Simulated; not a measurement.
# Li5SbO5 (C2/m): Li_i (4-fold void), q = +1, part 2 of 2

How does the lattice of Li5SbO5 (C2/m) respond to Li_i (4-fold void) at charge +1, and which states lie at the filling edge? The model is a cell of 88 host atoms with 1 Li put in.

Plane-wave PAW DFT, PBEsol; relaxation and single points of a defect supercell at fixed charge in a uniform background.

So far: Starting point; Relaxing the atoms, PBEsol.

### Step 3. Levels and charges at this geometry

Level of this step: plane-wave PAW DFT, PBEsol; single point of a charged defect supercell on the structure relaxed with PBEsol.

The relaxed structure is kept and the sampling changed to a 2×2×2 shifted mesh. This run also reports how far each state near the gap is spread.

The sampling is now a 2×2×2 shifted mesh.

The input, qp1.point/input.yaml:

```yaml
crystal:
  checkpoint: "../qp1.relax.run"
  host: checkpoint
total_charge: 1
basis:
  ecutwfc: 420
  xc_grid: 2
hamiltonian:
  xc: pbesol
kpoints:
  mp_grid: { grid: [2, 2, 2], shift: [0.5, 0.5, 0.5] }
scf:
  occupations: { method: fermi_dirac, width: 0.01 }
  max_iter: 60
output:
  forces: true
  eigenvalues: true
  charged_corrections:
    epsilon: [3.28, 3.42, 3.24]
    static_epsilon: [[14.06, 0.0, 0.71], [0.0, 11.71, 0.0], [0.71, 0.0, 10.3]]
    defect_position: [0.275317, 0.275317, 0.25163]
  eigenstates: { localisation: true }
  populations: true
  band_densities: [{ bands: [v1, v1] }, { bands: [c1, c1] }]
  write_density: true
  write_potential: true
  volumetric_format: npy
checkpoint:
  read: "../qp1.relax.run"
  write: "../qp1.point.run"
  compress: false
  write_wavefunctions: false
  write_every: 100000
```

Run with:

```console
$ dft run input.yaml --threads 4 --pin off --max-ram 7536MiB --backend cpu --events-out ev --progress --plain --runs-dir out
```

Numbers of over 12 decimals in the logs are rounded to 6 here.

The program printed:

```text
[...]
crystal.checkpoint: the structure is that of <dir>, a `relax` run, at its step 12: its result, under pbesol at a charge of 1 e; 89 atoms read, 0 with a starting moment; crystal.structure_sha256 for this input is
[...]
Crystal: 89 atoms, lattice volume = 855.080 Å³
Basis set: ecut = 420 eV, 16739 PW (Γ), exchange–correlation on 144×144×160 points (8 copies of the dense FFT grid, shifted against one another)
Bands: 330, of which v1, the nominal top of the filled ones, is band 241 counted from 1 (240 counted from 0)
Symmetry: 1 space group operations
[...]
k-points: 4 of 8 (time reversal used)
[...]
Stability of the state it starts from, as read at its close in the unpolarized treatment: not read negative (Ritz values of 1 − χ₀K, real part plus size of imaginary part, from 1.0 to 1.2, by its mixing steps under no symmetry)
[...]
iter 1 solved again at ethr=1.40e-6 eV; its pass at ethr=3.10e-3 eV (dr2=6.76e-3 eV) is discarded
[...]
SCF iter   7: F=-82095.246452 eV  HF=-82095.246452 eV  |F-HF|=1.45e-8  |Δ(HF+E_count)|=   3.89e-8  Δρ=2.37e-6  dr2=4.61e-8  ethr=2.07e-11  ⟨swp⟩=17.0  Hψ=10087  notcnv=0
SCF 1 converged in 7 iterations: F = -82095.246452 eV  dr2 = 4.61e-8
[...]
SCF converged after 7 iterations
Free energy (F): -82095.246452 eV
[...]
Internal energy: -82095.246452 eV  (E = F + TS)
E sigma→0 (E₀):  -82095.246452 eV
Fermi energy:    6.676722 eV
[...]
--- Forces (eV/Å), atoms counted from 1 ---
  atom   1  Li     0.00589910    -0.00030101     0.01249165
  atom   2  Li    -0.00028714     0.00003199     0.00023413
  atom   3  Li    -0.00806162     0.00061600     0.00802255
  atom   4  Li     0.00121068     0.00051347    -0.00232015
  atom   5  Li    -0.00308971     0.00204754    -0.00456827
  [... 2 atoms left out ...]
  atom   8  O     -0.00193058     0.00103509    -0.00012101
  atom   9  O      0.01050134     0.00347910     0.03138264
  [... 19 atoms left out ...]
  atom  29  O     -0.03635433     0.00694726     0.01905075
  [... 16 atoms left out ...]
  atom  46  Li    -0.00009927     0.00059972    -0.00074181
  [... 4 atoms left out ...]
  atom  51  O     -0.03265040    -0.00537252     0.02155265
  [... 2 atoms left out ...]
  atom  54  O     -0.01718430     0.00676184    -0.01969964
  [... 34 atoms left out ...]
  atom  89  Li    -0.00461148    -0.00081789    -0.00795925
  max |Σ_I F_I| component: 8.13e-6 eV/Å
--- Charged-cell corrections in eV (Makov–Payne, q = +1.000 e, ε = [3.280, 3.420, 3.240] of the electrons, [[14.060, 0.000, 0.710], [0.000, 11.710, 0.000], [0.710, 0.000, 10.300]] with the ions) ---
[...]
F Makov-Payne    = n/a  (the rows are of the electrons' constant alone; dft place-levels tells what screens the charge)
[...]
--- Band table (eV) ---
[...]
[... further k-points left out ...]
--- Löwdin populations: 89 sites ---
  site symbol       q [e]
     0     Li      2.2590
     1     Li      2.2425
     2     Li      2.2700
     3     Li      2.2672
     4     Li      2.2650
  [... 2 atoms left out ...]
     7      O      6.9566
     8      O      7.0571
  [... 19 atoms left out ...]
    28      O      7.0692
  [... 16 atoms left out ...]
    45     Li      2.2501
  [... 4 atoms left out ...]
    50      O      7.0782
  [... 2 atoms left out ...]
    53      O      7.0543
  [... 34 atoms left out ...]
    88     Li      2.2419
  spilling = 0.009475 (of n_electrons = 482.000000)
--- Band densities, each state counted as filled ---
  window                                       electrons  max residual (eV)  cut levels
  bands: [v1, v1]                               2.000000             3.3e-9           0
  bands: [c1, c1]                               2.000000             2.2e-4           0
```

Run time: 6.3 min. Hardware: 4 threads of AMD EPYC 7571, shared host; peak memory 5.1 GiB; 22 min of CPU time.

Reading the cycles: dr2 is the Hartree energy of the density residual (eV), the measure of convergence; HF is the Harris–Foulkes estimate of the energy, which meets the free energy F at convergence.

Under PBEsol at a 2×2×2 shifted mesh the largest force component on this structure is 0.04 eV/Å.

States next to the filling edge at the first k-point, on the run's own zero (eigenstates.tsv). The participation number counts the atoms that a state is spread over, of 89; bands count from 0.

| spin | band | energy (eV) | occupation | participation | largest share on | share |
| --- | --- | --- | --- | --- | --- | --- |
| both | 235 | 4.873 | 2.00 | 25.6 | O52 | 0.07 |
| both | 236 | 4.888 | 2.00 | 35.2 | O21 | 0.06 |
| both | 237 | 4.918 | 2.00 | 28.9 | O30 | 0.06 |
| both | 238 | 4.939 | 2.00 | 31.7 | O9 | 0.06 |
| both | 239 | 4.944 | 2.00 | 21.7 | O52 | 0.07 |
| both | 240 | 4.981 | 2.00 | 26.2 | O41 | 0.08 |
| both | 241 | 8.568 | 0.00 | 57.2 | Sb39 | 0.04 |
| both | 242 | 8.919 | 0.00 | 54.5 | Sb28 | 0.04 |
| both | 243 | 9.038 | 0.00 | 47.7 | Sb83 | 0.05 |
| both | 244 | 9.275 | 0.00 | 43.0 | Sb72 | 0.05 |
| both | 245 | 10.053 | 0.00 | 20.7 | Li46 | 0.14 |

Under PBEsol at the first k-point of a 2×2×2 shifted mesh, the highest filled state is spread over 26 of 89 atoms, and the lowest empty one, 3.59 eV above it, is spread over 57 of 89 atoms.

Löwdin populations of the atoms near the centre, and their excess over far atoms of the same element, which can also hold differences between inequivalent host sites (the log counts sites from 0):

| atom | distance from the centre (Å) | electrons | excess |
| --- | --- | --- | --- |
| Li89 | 1.17 | 2.242 | -0.014 |
| Li46 | 2.09 | 2.250 | -0.006 |
| Li3 | 2.11 | 2.270 | 0.014 |
| Li5 | 2.21 | 2.265 | 0.009 |
| O8 | 2.37 | 6.957 | -0.085 |
| O29 | 2.44 | 7.069 | 0.028 |
| Li4 | 2.56 | 2.267 | 0.011 |
| O9 | 2.63 | 7.057 | 0.016 |

Smooth density of the highest filled band in the ab plane at fractional z = 0.252, through the centre, with atoms of Li within 0.45 Å of it.

Ten steps, logarithmic in the rise over the least value, from '_' (-0.05 × 1e-3 Å⁻³) to '@' (5.12 × 1e-3 Å⁻³), each cell a mean:
```
::::::--==++++====##%%@@%%**========++****====******==::::
--::::::--======--++%%@@@@%%**==::::--======--==++++++==--
==--::::::----------++%%@@@@##++--::..::::--::::::--++**++
**==--::::::::--------==**####**==::........::....::==****
**++==::::::::::::--------==++++==--::............::--++**
======--::::----::::--============--::::............::--==
------::::::::----::::==++****++==----::::..........::::--
====--::::::::::::::::--==**####**--::--::::........::::--
==++++==--::::::::::::::--++##%%%%**------::::........::--
--==++++==::--======--::::--++%%@@@@%%++==--::....::::..::
::--======----++****++==----==**%%@@@@%%**==::::..::::::::
::::::----::::==**%%%%##++====++++##%%%%##++--::::::::::::
::::::::::::::==**%%@@@@%%**======++**####**==::--==----::
::..::::::..::--==**%%@@@@%%**==----====++++==::--++++==--
--::....::..::::----++##@@@@%%**==::::--------::--++****++
==--::........::::--::--**%%%%##++--::::::::::::::--==++++
==--::::........::::----==**####**==--::..::::::::::::--==
----::::..........::::--====++****++==::..__::::::::::----
++==--::..............::--============--::..__::::::--==++
****==--..............::--==****++--------::::..::::--==++
++**++--::..::::::......::==**##%%##++--------::::::::--==
========----::------::..::--++##@@@@%%++--======--::::::--
::::--==++++==--++++++--::--==++##@@@@%%++==++++==--::::--
::::::==++**++==++####**++====++++##%%%%**==++****++--::::
```
Columns run along a (10.5 Å), rows up along b (10.5 Å). Atoms in or near the plane, at fractional coordinates: Li at (0.00, 0.00), Li at (0.87, 0.58), Li at (0.50, 0.00), Li at (0.50, 0.50), Li at (0.13, 0.42).

Smooth density of the lowest empty band in the ab plane at fractional z = 0.252, through the centre, with atoms of Li within 0.45 Å of it.

Ten even steps from '0' (0.15 × 1e-3 Å⁻³) to '9' (6.69 × 1e-3 Å⁻³), each cell a mean:
```
00000011121100010011111110000
00000111122210001222221111000
00000111112221012333332211100
11111111111221112355554322111
11111111111111112356766543221
22222211111111112357887654333
44433222111111112346888765444
46764322111111111235788765444
35897532211101111224577433333
23589743211000001123456422112
11247753211000000112345422200
00124554211000000011234541000
00012454321100000011234664210
10012255432110000011124687521
22212256643211000011123479953
33344467764221111111122357985
43445678875321111111112234565
33345678886421111111111222334
22334567876532111111111112222
11123345666532111111111111111
01111233444432111221111111110
00011112233321101222111110000
00001111111111000122211100000
00000111111100100011111100000
```
Columns run along a (10.5 Å), rows up along b (10.5 Å). Atoms in or near the plane, at fractional coordinates: Li at (0.00, 0.00), Li at (0.87, 0.58), Li at (0.50, 0.00), Li at (0.50, 0.50), Li at (0.13, 0.42).

Electrostatic potential energy in the ab plane at fractional z = 0.252, through the centre, with atoms of Li within 0.45 Å of it. With pseudopotentials it is smooth inside the atoms' cores, unlike the true potential.

Ten even steps from '0' (-18 eV) to '9' (10 eV), each cell a mean:
```
00489999999996101799999999983
52379999998999732589999989998
98788999998899987789999988899
99989999998889999889999998899
99999999999999999999999999999
99999999999999999999999999999
99999999999999999999888899999
99989999999999999899887678999
99988999999889999888887325899
99998899999866899989988300379
89999999999841269999999730048
77678999999961005999999985237
86214799999996101799999999878
88400279999999742589999999999
99840048898899987789999988999
99986457899889999999999998899
99998877889999999999999999999
99999988899999999999999999999
99999999999999999999999999999
99889999999999999889999999999
99888999998889999888999998889
99988899998866899988999998767
48999999999841269999999999621
02799999999961005999999999830
```
Columns run along a (10.5 Å; values clipped at the 3rd and 97th percentile), rows up along b (10.5 Å). Atoms in or near the plane, at fractional coordinates: Li at (0.00, 0.00), Li at (0.87, 0.58), Li at (0.50, 0.00), Li at (0.50, 0.50), Li at (0.13, 0.42).

### Step 4. Summary of results

| Item | Value |
| --- | --- |
| charge | +1 |
| total moment | none, the run has no spin polarisation |
| energy gained in the first finished relaxation of this state as set up | 3.04 eV, from the start as set up |
| largest displacement from the places given at the start | 1.17 Å |
| neighbours of Li89 | O 1.89, O 1.98, O 2.07, Li 2.11, O 2.37, Li 2.38 Å |
| highest filled state at the first k-point | spread over 26 of 89 atoms |
| lowest empty state at the first k-point | 3.59 eV above it, spread over 57 of 89 atoms |

What this shows: At charge +1 the cell relaxes by 3.04 eV from its start (a figure that depends in part on that start) in its first finished relaxation; after the last one (PBEsol) atoms stand up to 1.17 Å from the places given at the start; at the first k-point the highest filled state is spread over 26 of 89 atoms and the lowest empty one lies 3.59 eV above it. The energy fell by 3.037 eV from the randomly displaced start; against the sites as typed, Li89 ends farthest off, by 1.17 Å, once the mean shift is taken out. Li89 ends 1.17 Å from where it was put, so the defect's name tells the start alone. Keep in mind: the images are only 8.1 Å apart; PBEsol makes the gap too small and tends to spread out bound carriers; spin–orbit coupling, which can matter with heavy atoms, is left out.

[Logs are printed without paths, hosts, clocks, repeated set-up lines and the standing remarks that a program may print on its own settings, such as how far it seeks lower states.]

[Hosts, paths, dates, database ids (printed as entryN), source tags and the programs' standing remarks are cut or masked in the printed files.]

[A defect's name tells the site on which it was built; relaxed atoms can leave that site.]

[For some hosts the program warned that the k-mesh of the response run may be too coarse for force constants and the static dielectric constant; such warnings are not shown here.]
